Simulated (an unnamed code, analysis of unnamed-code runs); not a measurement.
# P_i (6-fold void) in BP (F-43m), charge 0

How does the lattice of BP (F-43m) respond to P_i (6-fold void) at charge 0, and which states lie at the filling edge? The model is a cell of 54 host atoms with 1 P put in.

Program: the unnamed code. Level of theory: plane-wave PAW DFT, PBE; relaxation and single points of a defect supercell. Results are calculated unless marked as measured.

## (1) Starting point

The cell holds 55 atoms: 27 B and 28 P. Its edges and angles: a = 9.648 Å, b = 9.648 Å, c = 9.648 Å, α = 60.0°, β = 60.0°, γ = 60.0°. It derives from BP (space group F-43m). Nearest the centre at fractional (0.792, 0.125, 0.292): P55 at 0.00 Å, P38 at 1.89 Å, B3 at 1.89 Å, B45 at 1.89 Å, P50 at 1.89 Å, P20 at 1.89 Å, B39 at 1.89 Å, P52 at 2.95 Å.

As a file:

```xyz
55
Lattice="0.0000 6.8221 6.8221 6.8221 0.0000 6.8221 6.8221 6.8221 0.0000" Properties=species:S:1:pos:R:3 pbc="T T T"
B     0.0000    0.0000    0.0000
P     3.4111    3.4111    3.4111
B     2.2740    2.2740    0.0000
P     5.6851    5.6851    3.4111
B     4.5481    4.5481    0.0000
P     7.9592    7.9592    3.4111
B     2.2740    0.0000    2.2740
P     5.6851    3.4111    5.6851
B     4.5481    2.2740    2.2740
P     7.9592    5.6851    5.6851
B     6.8221    4.5481    2.2740
P    10.2332    7.9592    5.6851
B     4.5481    0.0000    4.5481
P     7.9592    3.4111    7.9592
B     6.8221    2.2740    4.5481
P    10.2332    5.6851    7.9592
B     9.0962    4.5481    4.5481
P    12.5073    7.9592    7.9592
B     0.0000    2.2740    2.2740
P     3.4111    5.6851    5.6851
B     2.2740    4.5481    2.2740
P     5.6851    7.9592    5.6851
B     4.5481    6.8221    2.2740
P     7.9592   10.2332    5.6851
B     2.2740    2.2740    4.5481
P     5.6851    5.6851    7.9592
B     4.5481    4.5481    4.5481
P     7.9592    7.9592    7.9592
B     6.8221    6.8221    4.5481
P    10.2332   10.2332    7.9592
B     4.5481    2.2740    6.8221
P     7.9592    5.6851   10.2332
B     6.8221    4.5481    6.8221
P    10.2332    7.9592   10.2332
B     9.0962    6.8221    6.8221
P    12.5073   10.2332   10.2332
B     0.0000    4.5481    4.5481
P     3.4111    7.9592    7.9592
B     2.2740    6.8221    4.5481
P     5.6851   10.2332    7.9592
B     4.5481    9.0962    4.5481
P     7.9592   12.5073    7.9592
B     2.2740    4.5481    6.8221
P     5.6851    7.9592   10.2332
B     4.5481    6.8221    6.8221
P     7.9592   10.2332   10.2332
B     6.8221    9.0962    6.8221
P    10.2332   12.5073   10.2332
B     4.5481    4.5481    9.0962
P     7.9592    7.9592   12.5073
B     6.8221    6.8221    9.0962
P    10.2332   10.2332   12.5073
B     9.0962    9.0962    9.0962
P    12.5073   12.5073   12.5073
P     2.8426    7.3907    6.2536
```

Known beforehand: the electronic dielectric constant, 9.31, and the static one, 9.42, computed on the host (DFPT, PBEsol, on the r2SCAN cell), and a cell off the functional's own equilibrium shifts the ionic part.

The cell's shortest repeat is 9.6 Å.

Spin is on, and the cell's moment is fixed at 1 μB.

## (2) Relaxing the atoms, PBE

Random displacements of about 0.05 Å break the site symmetry at the start, so that the relaxation can reach a distorted minimum if there is one. Forces are taken at the zone centre alone. The electron count is odd, so at least one spin is unpaired; this run locks the moment at 1 μB.

Input file q0_M1.relax_smeared/input.yaml:

```yaml
crystal:
  lattice:
    - [0.0, 2.27404919, 2.27404919]
    - [2.27404919, 0.0, 2.27404919]
    - [2.27404919, 2.27404919, 0.0]
  atoms:
    - { symbol: B, position: [0.0, 0.0, 0.0] }
    - { symbol: P, position: [0.75, 0.75, 0.75] }
  supercell: [3, 3, 3]
  defects:
    - { interstitial: { symbol: P, position: [0.791667, 0.125, 0.291667] } }
basis:
  ecutwfc: 420
  xc_grid: 2
hamiltonian:
  xc: pbe
  pseudopotentials: { kind: paw, paw: { folder: soft_1 } }
kpoints:
  mp_grid: { grid: [1, 1, 1] }
magnetization:
  spin_polarized: true
  initial_magnetization: 1
  spin_locking: { lock_magnetization: hard }
scf:
  occupations: { method: fermi_dirac, width: 0.01 }
  max_iter: 100
output:
  forces: true
  charged_corrections: { epsilon: 9.31, static_epsilon: 9.42 }
relax:
  f_tol: 0.01
  max_steps: 80
  random_displacement: { amplitude: 0.05, seed: 9548 }
checkpoint:
  write: "../q0_M1.relax_smeared.run"
  compress: false
  write_wavefunctions: true
  write_every: 100000
```

The run is started by

```sh
$ dft run input.yaml --threads 4 --pin off --max-ram 7536MiB --backend cpu --events-out ev --progress --plain --runs-dir out
```

Numbers of over 12 decimals in the logs are rounded to 6 here.

The program printed:

```text
[... repeated set-up lines and file paths are left out, and long positions are rounded to six places ...]
Engine: dft, aarch64-unknown-linux-gnu
Pseudopotentials: kind: paw
Pseudopotential: B, paw, valence charge 3, recommended cutoff 420 eV (normal), soft_1/B.paw
Pseudopotential: P, paw, valence charge 5, recommended cutoff 420 eV (normal), soft_1/P.paw
Functional definition: PBE
  parameter kappa = 0.804
  parameter beta = 0.066725
  exchange = pbe_x(kappa = kappa, mu = beta*pi^2/3)
  correlation = pbe_c(beta = beta)
Crystal: 55 atoms, lattice volume = 635.029 Å³
Basis set: ecut = 420 eV, 12339 PW (Γ), exchange–correlation on 144×144×144 points (8 copies of the dense FFT grid, shifted against one another)
Bands: 166, of which v1, the nominal top of the filled ones, is band 111 counted from 1 (110 counted from 0)
Symmetry: 1 space group operations
k-points: 1
Non-local potential: B, projectors of the file, l = 0: 2, l = 1: 2, l = 2: 1
Non-local potential: P, projectors of the file, l = 0: 2, l = 1: 2, l = 2: 1
PAW form: soft (Blöchl's): semilocal exchange-correlation on the pseudo side does not see the compensation charge
PAW one-centre angular grid: B, 110 points (default); XC on 64 Gauss nodes
PAW one-centre angular grid: P, 110 points (default); XC on 64 Gauss nodes
Initial density: superposition of atomic densities (chi_scale 0.1, normalization cell)
Starting moments: Σ|m| = 1 μB on 55 of 55 sites
Initial wavefunctions: pseudopotential atomic-orbital guess
Functional: x = pbe(κ = 0.804, μ = 0.219515), c = pbe(β = 0.066725)
SCF iter   1: F=—  HF=-25384.830113 eV  |F-HF|=—  |Δ(HF+E_count)|=         —  Δρ=4.74e-2 (↑4.74e-2 ↓4.73e-2)  dr2=6.49e1  dr2_m=2.17e-2  M=1.000 μB ∫|m|=1.002 μB  β_m=0.30  ethr=3.10e-3  ⟨swp⟩=8.0  Hψ=1802  notcnv=0  defer=25
preconditioner: auto → Resta (q_TF=auto, 2.288 Å⁻¹)  ε∞=5.3  [insulator: Δε(μ)=0.058 eV  Ē_g=10.543 eV  σ=0.010 eV  W_gap=0.90  n_scr=136 (ndim 8)  ℏωp=21.9 eV  f_vac=0.000  D(μ)=9.88/eV (n_scr^D=58)  ε∞_Penn≈5.3]
spin=Collinear: Resta preconditioning applied to the charge; magnetization (m = ρ↑ − ρ↓) channel mixes plain (no charge-response kernel on spin).
SCF iter   2: F=—  HF=-25372.583892 eV  |F-HF|=—  |Δ(HF+E_count)|=    1.22e1  Δρ=3.18e-2 (↑3.16e-2 ↓3.18e-2)  dr2=2.77e1  dr2_m=7.67e-3  M=1.000 μB ∫|m|=1.010 μB  β_m=0.57  ethr=3.10e-3  ⟨swp⟩=2.0  Hψ=560  notcnv=0  defer=100
SCF iter   3: F=—  HF=-25363.954521 eV  |F-HF|=—  |Δ(HF+E_count)|=    8.63e0  Δρ=5.99e-3 (↑5.99e-3 ↓5.95e-3)  dr2=1.03e0  dr2_m=1.47e-3  M=1.000 μB ∫|m|=1.106 μB  β_m=0.72  ethr=3.10e-3  ⟨swp⟩=3.5  Hψ=475  notcnv=0  defer=100
SCF iter   4: F=—  HF=-25363.873778 eV  |F-HF|=—  |Δ(HF+E_count)|=   8.07e-2  Δρ=1.51e-3 (↑1.51e-3 ↓1.34e-3)  dr2=9.27e-2  dr2_m=4.38e-4  M=1.000 μB ∫|m|=1.134 μB  β_m=0.73  ethr=4.67e-4  ⟨swp⟩=5.0  Hψ=631  notcnv=0  defer=96
SCF iter   5: F=—  HF=-25363.889912 eV  |F-HF|=—  |Δ(HF+E_count)|=   1.61e-2  Δρ=6.73e-4 (↑6.73e-4 ↓6.09e-4)  dr2=8.97e-3  dr2_m=7.39e-5  M=1.000 μB ∫|m|=1.142 μB  β_m=0.86  ethr=4.19e-5  ⟨swp⟩=3.0  Hψ=436  notcnv=0  defer=96
SCF iter   6: F=—  HF=-25363.900829 eV  |F-HF|=—  |Δ(HF+E_count)|=   1.09e-2  Δρ=1.53e-4 (↑1.51e-4 ↓1.53e-4)  dr2=6.99e-4  dr2_m=3.28e-6  M=1.000 μB ∫|m|=1.149 μB  β_m=0.87  ethr=4.06e-6  ⟨swp⟩=2.0  Hψ=471  notcnv=0  defer=96
SCF iter   7: F=—  HF=-25363.901750 eV  |F-HF|=—  |Δ(HF+E_count)|=   9.21e-4  Δρ=4.25e-5 (↑4.25e-5 ↓3.48e-5)  dr2=6.34e-5  dr2_m=7.98e-7  M=1.000 μB ∫|m|=1.150 μB  β_m=0.87  ethr=3.16e-7  ⟨swp⟩=2.0  Hψ=561  notcnv=0  defer=96
SCF iter   8: F=—  HF=-25363.901778 eV  |F-HF|=—  |Δ(HF+E_count)|=   2.77e-5  Δρ=1.15e-5 (↑1.15e-5 ↓1.08e-5)  dr2=4.88e-6  dr2_m=1.12e-7  M=1.000 μB ∫|m|=1.150 μB  β_m=0.89  ethr=2.87e-8  ⟨swp⟩=3.0  Hψ=461  notcnv=0  defer=96
SCF iter   9: F=—  HF=-25363.901780 eV  |F-HF|=—  |Δ(HF+E_count)|=   1.90e-6  Δρ=3.97e-6 (↑3.97e-6 ↓2.90e-6)  dr2=4.95e-7  dr2_m=1.57e-8  M=1.000 μB ∫|m|=1.150 μB  β_m=0.94  ethr=1.13e-9  ⟨swp⟩=5.0  Hψ=925  notcnv=0
SCF iter  10: F=-25363.901780 eV  HF=-25363.901780 eV  |F-HF|=1.11e-8  |Δ(HF+E_count)|=   2.34e-7  Δρ=1.32e-6 (↑1.32e-6 ↓1.02e-6)  dr2=5.60e-8  dr2_m=1.27e-9  M=1.000 μB ∫|m|=1.150 μB  ethr=2.24e-10  ⟨swp⟩=3.0  Hψ=690  notcnv=0
SCF 1 converged in 10 iterations: F = -25363.901780 eV  dr2 = 5.60e-8
  greatest PAW one-centre occupation: 0.837 electrons in one spin orbital (limit 2), on the P atom at site 54 (counted from 0), in its partial waves of l = 0
relax step   1: F+E_penalty+E_count = -25363.90178006 eV  Δ(F+E_penalty+E_count) = +0.000e0 eV  max|allowed force component| = 9.300e0 eV/Å  Δτ_max = 0.0000 Å  (10 SCF iters, dr2 threshold 2.50e-6 eV, accepted)
[... the SCF cycles and remarks between the steps are left out from here to the last step ...]
relax step   2: F+E_penalty+E_count = -25367.61776576 eV  Δ(F+E_penalty+E_count) = -3.716e0 eV  max|allowed force component| = 3.494e0 eV/Å  Δτ_max = 0.1606 Å  (6 SCF iters, dr2 threshold 1.00e-4 eV, accepted)
relax step   3: F+E_penalty+E_count = -25368.62207135 eV  Δ(F+E_penalty+E_count) = -1.004e0 eV  max|allowed force component| = 1.037e0 eV/Å  Δτ_max = 0.2000 Å  (7 SCF iters, dr2 threshold 1.00e-4 eV, accepted)
relax step   4: F+E_penalty+E_count = -25368.94951529 eV  Δ(F+E_penalty+E_count) = -3.274e-1 eV  max|allowed force component| = 1.190e0 eV/Å  Δτ_max = 0.2000 Å  (8 SCF iters, dr2 threshold 9.48e-5 eV, accepted)
relax step   5: F+E_penalty+E_count = -25369.23633102 eV  Δ(F+E_penalty+E_count) = -2.868e-1 eV  max|allowed force component| = 9.487e-1 eV/Å  Δτ_max = 0.1954 Å  (7 SCF iters, dr2 threshold 1.00e-4 eV, accepted)
relax step   6: F+E_penalty+E_count = -25369.29543130 eV  Δ(F+E_penalty+E_count) = -5.910e-2 eV  max|allowed force component| = 7.137e-1 eV/Å  Δτ_max = 0.2000 Å  (6 SCF iters, dr2 threshold 1.00e-4 eV, accepted)
relax step   7: F+E_penalty+E_count = -25369.33888599 eV  Δ(F+E_penalty+E_count) = -4.345e-2 eV  max|allowed force component| = 7.591e-1 eV/Å  Δτ_max = 0.2000 Å  (7 SCF iters, dr2 threshold 1.00e-4 eV, accepted)
relax step   8: F+E_penalty+E_count = -25369.42018166 eV  Δ(F+E_penalty+E_count) = -8.130e-2 eV  max|allowed force component| = 3.797e-1 eV/Å  Δτ_max = 0.0805 Å  (6 SCF iters, dr2 threshold 1.00e-4 eV, accepted)
relax step   9: F+E_penalty+E_count = -25369.53317620 eV  Δ(F+E_penalty+E_count) = -1.130e-1 eV  max|allowed force component| = 4.214e-1 eV/Å  Δτ_max = 0.2000 Å  (7 SCF iters, dr2 threshold 3.61e-5 eV, accepted)
relax step  10: F+E_penalty+E_count = -25369.39754363 eV  Δ(F+E_penalty+E_count) = +1.356e-1 eV  max|allowed force component| = 1.179e0 eV/Å  Δτ_max = 0.1959 Å  (6 SCF iters, dr2 threshold 4.44e-5 eV, rejected (line search))
relax step  11: F+E_penalty+E_count = -25369.54127973 eV  Δ(F+E_penalty+E_count) = -8.104e-3 eV  max|allowed force component| = 2.695e-1 eV/Å  Δτ_max = 0.0757 Å  (8 SCF iters, accepted)
relax step  12: F+E_penalty+E_count = -25369.58084513 eV  Δ(F+E_penalty+E_count) = -3.957e-2 eV  max|allowed force component| = 1.388e-1 eV/Å  Δτ_max = 0.0232 Å  (5 SCF iters, dr2 threshold 2.97e-5 eV, accepted)
relax step  13: F+E_penalty+E_count = -25369.54457507 eV  Δ(F+E_penalty+E_count) = +3.627e-2 eV  max|allowed force component| = 4.244e-1 eV/Å  Δτ_max = 0.0890 Å  (7 SCF iters, dr2 threshold 5.11e-6 eV, rejected (line search))
relax step  14: F+E_penalty+E_count = -25369.58880628 eV  Δ(F+E_penalty+E_count) = -7.961e-3 eV  max|allowed force component| = 1.899e-1 eV/Å  Δτ_max = 0.0433 Å  (8 SCF iters, accepted)
relax step  15: F+E_penalty+E_count = -25369.59662717 eV  Δ(F+E_penalty+E_count) = -7.821e-3 eV  max|allowed force component| = 1.920e-1 eV/Å  Δτ_max = 0.0301 Å  (6 SCF iters, dr2 threshold 9.57e-6 eV, accepted)
relax step  16: F+E_penalty+E_count = -25369.52458990 eV  Δ(F+E_penalty+E_count) = +7.204e-2 eV  max|allowed force component| = 6.591e-1 eV/Å  Δτ_max = 0.1125 Å  (6 SCF iters, dr2 threshold 3.69e-5 eV, rejected (line search))
relax step  17: F+E_penalty+E_count = -25369.56986141 eV  Δ(F+E_penalty+E_count) = +2.677e-2 eV  max|allowed force component| = 4.757e-1 eV/Å  Δτ_max = 0.0382 Å  (8 SCF iters, rejected (line search))
relax step  18: F+E_penalty+E_count = -25369.60743223 eV  Δ(F+E_penalty+E_count) = -1.081e-2 eV  max|allowed force component| = 5.394e-2 eV/Å  Δτ_max = 0.0186 Å  (8 SCF iters, accepted)
relax step  19: F+E_penalty+E_count = -25369.60807215 eV  Δ(F+E_penalty+E_count) = -6.399e-4 eV  max|allowed force component| = 1.574e-2 eV/Å  Δτ_max = 0.0077 Å  (6 SCF iters, dr2 threshold 2.30e-7 eV, accepted)
relax step  20: F+E_penalty+E_count = -25369.60813322 eV  Δ(F+E_penalty+E_count) = -6.107e-5 eV  max|allowed force component| = 1.514e-2 eV/Å  Δτ_max = 0.0023 Å  (6 SCF iters, accepted)
relax step  21: F+E_penalty+E_count = -25369.60818611 eV  Δ(F+E_penalty+E_count) = -5.290e-5 eV  max|allowed force component| = 1.317e-2 eV/Å  Δτ_max = 0.0008 Å  (5 SCF iters, accepted)
relax step  22: F+E_penalty+E_count = -25369.60819604 eV  Δ(F+E_penalty+E_count) = -9.926e-6 eV  max|allowed force component| = 2.269e-3 eV/Å  Δτ_max = 0.0006 Å  (5 SCF iters, dr2 threshold 1.31e-7 eV, accepted)
iter 1 solved again at ethr=1.00e-12 eV; its pass at ethr=3.10e-3 eV (dr2=4.33e-10 eV) is discarded
SCF iter   1: F=—  HF=-25369.608196 eV  |F-HF|=—  |Δ(HF+E_count)|=         —  Δρ=1.76e-7 (↑1.17e-7 ↓1.76e-7)  dr2=4.06e-10  dr2_m=7.37e-11  M=1.000 μB ∫|m|=1.112 μB  β_m=0.30  ethr=1.00e-12  ⟨swp⟩=3.0  Hψ=1145  notcnv=0  defer=94
SCF iter   2: F=-25369.608196 eV  HF=-25369.608196 eV  |F-HF|=2.18e-11  |Δ(HF+E_count)|=  7.64e-11  Δρ=1.32e-7 (↑8.75e-8 ↓1.32e-7)  dr2=2.23e-10  dr2_m=3.96e-11  M=1.000 μB ∫|m|=1.112 μB  ethr=1.00e-12  ⟨swp⟩=1.0  Hψ=340  notcnv=0
SCF 23 converged in 2 iterations: F = -25369.608196 eV  dr2 = 2.23e-10
relax step  23: F+E_penalty+E_count = -25369.60819604 eV  Δ(F+E_penalty+E_count) = -8.004e-11 eV  max|allowed force component| = 2.271e-3 eV/Å  Δτ_max = 0.0000 Å  (2 SCF iters, accepted)
NSCF: frozen V_eff on 1 k-points
the band table was solved once a step of the walk had ended and its energy, with any forces and stress, was formed, with the checks that follow a solve (1869 applications of the Hamiltonian). They found nothing against the state; [...]
SCF converged after 2 iterations
Magnetization: 1.0000 μB (111.0000 up, 110.0000 down)
Absolute magnetization: 1.1158 μB (∫|ρ↑−ρ↓|, with the PAW one-centre terms)
Spin contamination: 0.0006 ħ² per cell (⟨S²⟩ above its minimum at these occupations)
Per-site moments (μB) at R_I (Å): [(0.00789998, 0.780396), (0.00649913, 0.805857), (0.010138, 0.779253), [... 52 left out ...]
Free energy (F): -25369.608196 eV
Harris-Foulkes:  -25369.608196 eV  (|F-HF|=2.18e-11)
Internal energy: -25369.608192 eV  (E = F + TS)
E sigma→0 (E₀):  -25369.608194 eV
Entropy (-TS):   -0.000004 eV (-0.000 meV/atom)
Fermi energy:    9.626141 (↑ 10.134169, ↓ 9.559777) eV
--- Per-component energies (eV) ---
  E_band       = 680.049921
  E_kinetic    = 3402.194515
  E_local      = -1752.239305  (includes V_loc(G=0)·N_el)
  E_nonlocal   = 1101.483835
  E_hartree    = 510.718883
  E_xc         = -2971.115255
  E_vxc        = -2808.368842  (∫ρ·V_xc dr)
  E_paw        = -17739.377961  (= ΣΔE_a)
  E_vpaw       = -284.458221  (= ΣTr[D̂ρ^β])
  E_aug_tail   = 0.000165  (compensation charges beyond the density's cutoff)
  E_ewald      = -7921.273070
  E_smearing   = -0.000004  (= −TS)
  E_closure    = 0.000000  (closes the sum)
  Σ components = -25369.608196   (vs F -25369.608196, Δ=0.00e0)
--- Forces (eV/Å), atoms counted from 1 ---
  atom   1  B     -0.00129828     0.00075957     0.00078746
  atom   2  P     -0.00068166    -0.00003399    -0.00067371
  atom   3  B      0.00227062     0.00202963    -0.00007421
  [... 16 atoms left out ...]
  atom  20  P     -0.00091033    -0.00019984    -0.00063881
  [... 1 atom left out ...]
  atom  22  P      0.00012674    -0.00049995    -0.00037592
  [... 15 atoms left out ...]
  atom  38  P     -0.00055032    -0.00075261    -0.00056414
  atom  39  B      0.00141434     0.00105139    -0.00023126
  [... 1 atom left out ...]
  atom  41  B     -0.00003047     0.00071728     0.00017087
  [... 3 atoms left out ...]
  atom  45  B      0.00025306     0.00010596     0.00123089
  [... 4 atoms left out ...]
  atom  50  P     -0.00028043     0.00119983    -0.00016252
  [... 1 atom left out ...]
  atom  52  P     -0.00014075    -0.00056806    -0.00080611
  [... 2 atoms left out ...]
  atom  55  P      0.00134970    -0.00131958     0.00109989
  max |Σ_I F_I| component: 1.14e-5 eV/Å
--- Band table (eV) ---
  k-point 0 ↑: bands = ["-6.2699", "-4.9112", "-4.6822", "-4.2718", [... 158 left out ...] "16.7414", "16.9784", "17.2417", "17.3208"]
  k-point 0 ↓: bands = ["-6.2465", "-4.8863", "-4.6602", "-4.2494", [... 158 left out ...] "16.7663", "16.9998", "17.2579", "17.3384"]
--- Relaxed structure (23 steps of the walk, 19 accepted, 0 SCFs on fresh bases) ---
  F+E_penalty+E_count = -25369.60819604 eV   max|allowed force component| = 2.271e-3 eV/Å
  atoms:
    - { symbol: B, position: [0.018353, -0.006847, -0.032619] }
    - { symbol: P, position: [0.247459, 0.251777, 0.252849] }
    - { symbol: B, position: [-0.012074, 0.024775, 0.355185] }
    [... 16 atoms left out ...]
    - { symbol: P, position: [0.569380, 0.260414, 0.256457] }
    [... 1 atom left out ...]
    - { symbol: P, position: [0.577771, 0.254908, 0.587554] }
    [... 15 atoms left out ...]
    - { symbol: P, position: [0.911263, 0.266260, 0.258794] }
    - { symbol: B, position: [0.638063, 0.016023, 0.347966] }
    [... 1 atom left out ...]
    - { symbol: B, position: [0.660115, 0.005420, 0.672548] }
    [... 3 atoms left out ...]
    - { symbol: B, position: [0.660699, 0.341223, 0.337014] }
    [... 4 atoms left out ...]
    - { symbol: P, position: [1.039169, 0.850481, 0.184675] }
    [... 1 atom left out ...]
    - { symbol: P, position: [0.907847, 0.922722, 0.595321] }
    [... 2 atoms left out ...]
    - { symbol: P, position: [0.844357, 0.044095, 0.262434] }
```

Wall time 3.5 min (4 threads of Arm Neoverse N1, shared host); peak memory 1 GiB; 14 min of CPU time.

The steps of the relaxation (22 of 23):

```csv
step,energy less that of the first step (eV),largest force component (eV/Å)
1,0.0000,9.3000
2,-3.7160,3.4943
3,-4.7203,1.0372
4,-5.0477,1.1901
5,-5.3346,0.9487
6,-5.3937,0.7137
7,-5.4371,0.7591
8,-5.5184,0.3797
9,-5.6314,0.4214
10,-5.4958,1.1787
11,-5.6395,0.2695
13,-5.6428,0.4244
14,-5.6870,0.1899
15,-5.6948,0.1920
16,-5.6228,0.6591
17,-5.6681,0.4757
18,-5.7057,0.0539
19,-5.7063,0.0157
20,-5.7064,0.0151
21,-5.7064,0.0132
22,-5.7064,0.0023
23,-5.7064,0.0023
```

Relaxation steps 10, 13, 16, 17 were tried and not accepted.

The atoms that moved most (Å, from the sites as typed, ahead of the random displacement, the mean shift of all atoms taken out):

```csv
atom,dx,dy,dz,length
P50,-0.899,0.391,0.382,1.052
P55,-0.753,0.160,-0.195,0.794
B3,0.316,0.067,0.084,0.334
B1,-0.271,-0.097,0.076,0.298
B39,0.207,-0.095,-0.088,0.245
P38,0.169,0.024,0.071,0.185
B15,-0.146,0.059,-0.090,0.181
P42,0.036,0.088,-0.097,0.136
```

The largest force component ends at 0.0023 eV/Å, within the tolerance of 0.01 eV/Å. The energy fell by 5.71 eV, counted from the randomly displaced start.

Neighbours of P55 at the end:

```csv
atom,distance (Å)
B39,1.841
B3,1.889
P50,2.016
P20,2.428
P38,2.510
B1,2.638
P42,2.693
B45,2.754
```

Among the bonds that opened: P50–B39 1.97 to 3.20 Å.

Among the atoms that came to bonding distance: P50–P8 2.41 Å (from 3.22).

(Continued in part 2 of 2.)

[Logs are printed without paths, hosts, clocks, repeated set-up lines and the standing remarks that a program may print on its own settings, such as how far it seeks lower states.]

[Hosts, paths, dates, database ids (printed as entryN), source tags and the programs' standing remarks are cut or masked in the printed files.]

[A defect's name tells the site on which it was built; relaxed atoms can leave that site.]

[For some hosts the program warned that the k-mesh of the response run may be too coarse for force constants and the static dielectric constant; such warnings are not shown here.]
